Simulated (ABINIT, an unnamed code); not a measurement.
**MgH2O2 (C2): G0W0 on several meshes in ABINIT**

How does the mesh move the gap of MgH2O2 (C2)?

Calculated with ABINIT 10.8.3; LDA and many-body steps on it, plane waves.

Most raw output is cut from this account.

## Step 1: The starting structure

The structure is monoclinic, space group C2 (No. 5). The conventional cell has a = 5.515 Å, b = 3.170 Å, c = 4.890 Å, α = 90.00°, β = 94.95°, γ = 90.00°. Nearest to Mg lie 6 O at 2.10 to 2.13 Å. Nearest to H lie 1 O at 0.97 Å. Nearest to O lie 1 H at 0.97 Å and 3 Mg at 2.10 to 2.13 Å. Farther neighbours and most contacts between anions are not listed.

Structure file:

```cif
data_structure
_symmetry_space_group_name_H-M 'P 1'
_symmetry_Int_Tables_number 1
_cell_length_a 3.1808
_cell_length_b 3.1808
_cell_length_c 4.8903
_cell_angle_alpha 94.290
_cell_angle_beta 94.290
_cell_angle_gamma 59.781
_cell_volume 42.59
loop_
_atom_site_label
_atom_site_type_symbol
_atom_site_fract_x
_atom_site_fract_y
_atom_site_fract_z
_atom_site_occupancy
Mg1 Mg 0.96952 0.03047 0.00000 1
H2 H 0.19299 0.41242 0.59247 1
H3 H 0.58758 0.80701 0.40753 1
O4 O 0.28386 0.34134 0.78464 1
O5 O 0.65866 0.71614 0.21536 1
```

The cell and positions are those that the Materials Project relaxed with its own functionals (PBE, PBE+U or r2SCAN), kept fixed.

## Step 2: Empty states on the mesh, 4×4×2 mesh, 147 bands

This step: ABINIT 10.8.3; DFT, LDA, plane waves, norm-conserving pseudopotentials.

The sums over transitions need many empty states on a uniform mesh; this step solves for them.

Input file run.abi:

```
acell 3*1.0 Angstrom
rprim 
  2.757685000000 -1.585117000000 0.000000000000
  2.757685000000 1.585117000000 0.000000000000
  -0.421957000000 0.000000000000 4.872083000000
ntypat 3
znucl 12 1 8
natom 5
typat 1 2 2 3 3
xred 
  0.969525000000 0.030475000000 -0.000000000000
  0.192992000000 0.412424000000 0.592471000000
  0.587576000000 0.807008000000 0.407529000000
  0.283862000000 0.341340000000 0.784642000000
  0.658660000000 0.716138000000 0.215358000000
pp_dirpath "pseudos"
pseudos "Mg.upf, H.upf, O.upf"
ecut 38
ngkpt 4 4 2
nshiftk 1
shiftk 0 0 0
kptopt 1
chksymbreak 0
irdden 1
istwfk *1
nband 147
prtvol 0
optdriver 6
gwr_task "HDIAGO"
paral_kgb 0
occopt 1
indata_prefix "in"
outdata_prefix "out"
tmpdata_prefix "tmp"
```

Launch:

```console
$ OMP_NUM_THREADS=1 mpirun -n 4 abinit run.abi > log
```

Run time: 82 s. Hardware: 4 MPI ranks of Arm Neoverse V2, shared host; peak memory 2.5 GiB; 5.5 min of CPU time.

This step gave:

```
gap                                                           : 3.968 eV
k of the valence top                                          : 0, 0, 0
k of the conduction bottom                                    : 0, 0, 0
least direct gap                                              : 3.968 eV
k points computed                                             : 14
lowest point of the top converged band, above the valence top : 112.6773 eV
```

On this mesh the gap is 3.968 eV.

The density comes from a self-consistent run that is not shown.

## Step 3: Screening, 4×4×2 mesh, 63 bands, screening to 141.5 eV

The RPA dielectric matrix is built and inverted for each q.

This step: RPA screening on LDA, plane waves, norm-conserving pseudopotentials.

run.abi: that of step 2 with these lines changed.

```diff
@@ -23,10 +23,11 @@
 chksymbreak 0
-irdden 1
 istwfk *1
-nband 147
-prtvol 0
-optdriver 6
-gwr_task "HDIAGO"
-paral_kgb 0
 occopt 1
+irdwfk 1
+optdriver 3
+nband 63
+ecuteps 5.2
+inclvkb 2
+awtr 1
+symchi 1
 indata_prefix "in"
```

Run time: 19 s. Hardware: 4 MPI ranks; peak memory 0.85 GiB.

This step gave:

```
ε∞ with local fields, on this mesh, along the program's q direction : 2.600
the same without local fields                                       : 2.819
plasma frequency                                                    : 27.87 eV
plane waves in the screening matrix                                 : 157
```

Local fields lower ε∞ by 8 %. On a Γ-centred mesh this coarse the value itself is usually too large, while a short band sum pulls it down.

## Step 4: 4×4×2

The self-energy is evaluated for the states that the input lists, and the levels follow from it, in one-shot runs by the linearised quasiparticle equation.

This step: G0W0 on LDA, plane waves, norm-conserving pseudopotentials.

run.abi: that of step 3 with these lines changed.

```diff
@@ -26,8 +26,15 @@
 irdwfk 1
-optdriver 3
+optdriver 4
 nband 63
+gwcalctyp 0
+ecutsigx 38
+symsigma 1
+nkptgw 1
+kptgw 
+  0.0000000000 0.0000000000 0.0000000000
+bdgw 
+  11 14
 ecuteps 5.2
-inclvkb 2
-awtr 1
-symchi 1
+irdscr 1
+ppmodel 1
 indata_prefix "in"
```

It took 3.1 s on 4 MPI ranks; peak memory 0.58 GiB; 12 s of CPU time.

Numbers from this step:

- G0W0 gap on the points computed: 6.881 eV
- starting gap on the mesh: 3.968 eV
- k of the valence top: 0, 0, 0
- k of the conduction bottom: 0, 0, 0
- Z at the valence top: 0.805
- Z at the conduction bottom: 0.862
- least direct G0W0 gap on the computed points: 6.881 eV

The gap on the mesh goes from 3.97 eV to 6.88 eV, a correction of +2.91 eV.

## Step 5: Empty states on the mesh, 6×6×4 mesh, 69 bands

This step: DFT, LDA, plane waves, norm-conserving pseudopotentials.

run.abi: that of step 4 with these lines changed.

```diff
@@ -18,3 +18,3 @@
 ecut 38
-ngkpt 4 4 2
+ngkpt 6 6 4
 nshiftk 1
@@ -23,18 +23,10 @@
 chksymbreak 0
+iscf -2
+irdden 1
 istwfk *1
-occopt 1
-irdwfk 1
-optdriver 4
-nband 63
-gwcalctyp 0
-ecutsigx 38
-symsigma 1
-nkptgw 1
-kptgw 
-  0.0000000000 0.0000000000 0.0000000000
-bdgw 
-  11 14
-ecuteps 5.2
-irdscr 1
-ppmodel 1
+nband 69
+nbdbuf 6
+tolwfr 1e-09
+nstep 60
+prtvol 0
 indata_prefix "in"
```

Elapsed: 44 s, on 4 MPI ranks; peak memory 0.42 GiB; 2.9 min of CPU time.

This step gave:

```
gap                                                           : 3.968 eV
k of the valence top                                          : 0, 0, 0
k of the conduction bottom                                    : 0, 0, 0
least direct gap                                              : 3.968 eV
k points computed                                             : 47
lowest point of the top converged band, above the valence top : 58.7565 eV
```

On this mesh the gap is 3.968 eV.

## Step 6: Screening, 6×6×4 mesh, 63 bands, screening to 141.5 eV

This step: RPA screening on LDA, plane waves, norm-conserving pseudopotentials.

run.abi: that of step 5 with these lines changed.

```diff
@@ -23,10 +23,11 @@
 chksymbreak 0
-iscf -2
-irdden 1
 istwfk *1
-nband 69
-nbdbuf 6
-tolwfr 1e-09
-nstep 60
-prtvol 0
+occopt 1
+irdwfk 1
+optdriver 3
+nband 63
+ecuteps 5.2
+inclvkb 2
+awtr 1
+symchi 1
 indata_prefix "in"
```

Elapsed: 4 min, on 4 MPI ranks; peak memory 2.1 GiB.

Numbers from this step:

| Quantity | Value |
| --- | --- |
| ε∞ with local fields, on this mesh, along the program's q direction | 2.569 |
| the same without local fields | 2.788 |
| plasma frequency | 27.87 eV |
| plane waves in the screening matrix | 157 |

## Step 7: 6×6×4

This step: G0W0 on LDA, plane waves, norm-conserving pseudopotentials.

run.abi: that of step 6 with these lines changed.

```diff
@@ -26,8 +26,15 @@
 irdwfk 1
-optdriver 3
+optdriver 4
 nband 63
+gwcalctyp 0
+ecutsigx 38
+symsigma 1
+nkptgw 1
+kptgw 
+  0.0000000000 0.0000000000 0.0000000000
+bdgw 
+  11 14
 ecuteps 5.2
-inclvkb 2
-awtr 1
-symchi 1
+irdscr 1
+ppmodel 1
 indata_prefix "in"
```

The job ended after 6.2 s (4 MPI ranks; peak memory 1.4 GiB; 24 s of CPU time).

This step gave:

```
G0W0 gap on the points computed              : 6.882 eV
starting gap on the mesh                     : 3.968 eV
k of the valence top                         : 0, 0, 0
k of the conduction bottom                   : 0, 0, 0
Z at the valence top                         : 0.804
Z at the conduction bottom                   : 0.863
least direct G0W0 gap on the computed points : 6.882 eV
```

Against G0W0 in ABINIT (4×4×2 mesh, 63 bands, screening to 141.5 eV, Godby-Needs plasmon pole), the gap moves by +0.001 eV.

## Step 8: The runs together

Times are wall times on 4 MPI ranks of Arm Neoverse V2, shared host, good to a factor of about two. A run's time includes the screening step that it read.

| run | mesh | bands | screening cutoff (eV) | DFT gap (eV) | gap on the mesh (eV) | direct (eV) | ε∞ used | time |
| --- | --- | --- | --- | --- | --- | --- | --- | --- |
| 4×4×2 | 4×4×2 | 63 | 141.5 | 3.968 | 6.881 | 6.881 | 2.60 | 22 s |
| 6×6×4 | 6×6×4 | 63 | 141.5 | 3.968 | 6.882 | 6.882 | 2.57 | 4.1 min |

## Step 9: Summary of results

```yaml
4x4x2: 6.881 eV
6x6x4: 6.882 eV
known_limits: not at the basis limit; coarse k mesh
```

What this shows: 6×6×4: no change against 4×4×2. Bands and cutoff are finite, so the gap is not at the basis limit. The miss can reach some tenths of an eV and take either sign; the mesh is an error of its own. In the G0W0 runs levels were corrected at 1 k point alone, so a gap called «on the mesh» is the least over those, and an edge elsewhere would be missed. The 4×4×2 mesh is coarse for this cell, which bears on the long-range parts of exchange and screening.

[Paths, hosts, dates, memory and timing lines, banners, echoed tables and standing remarks are left out of the program output.]

[Logs are printed without paths, hosts, clocks, repeated set-up lines and the standing remarks that a program may print on its own settings, such as how far it seeks lower states.]

[Runs of the session that timed out or met a known fault of the program may be left out.]

[Hosts, paths, dates, database ids (printed as entryN), source tags and the programs' standing remarks are cut or masked in the printed files.]

[G0W0 gaps are taken among the corrected bands and points alone; a level outside them can change the order at an edge.]

[Where the unnamed code stands beside ABINIT at settings called matched, ABINIT's density can come from a denser mesh and the files from another edition; pairs whose starting gaps differed by over 0.03 eV were left out, so agreement reads better than it is.]
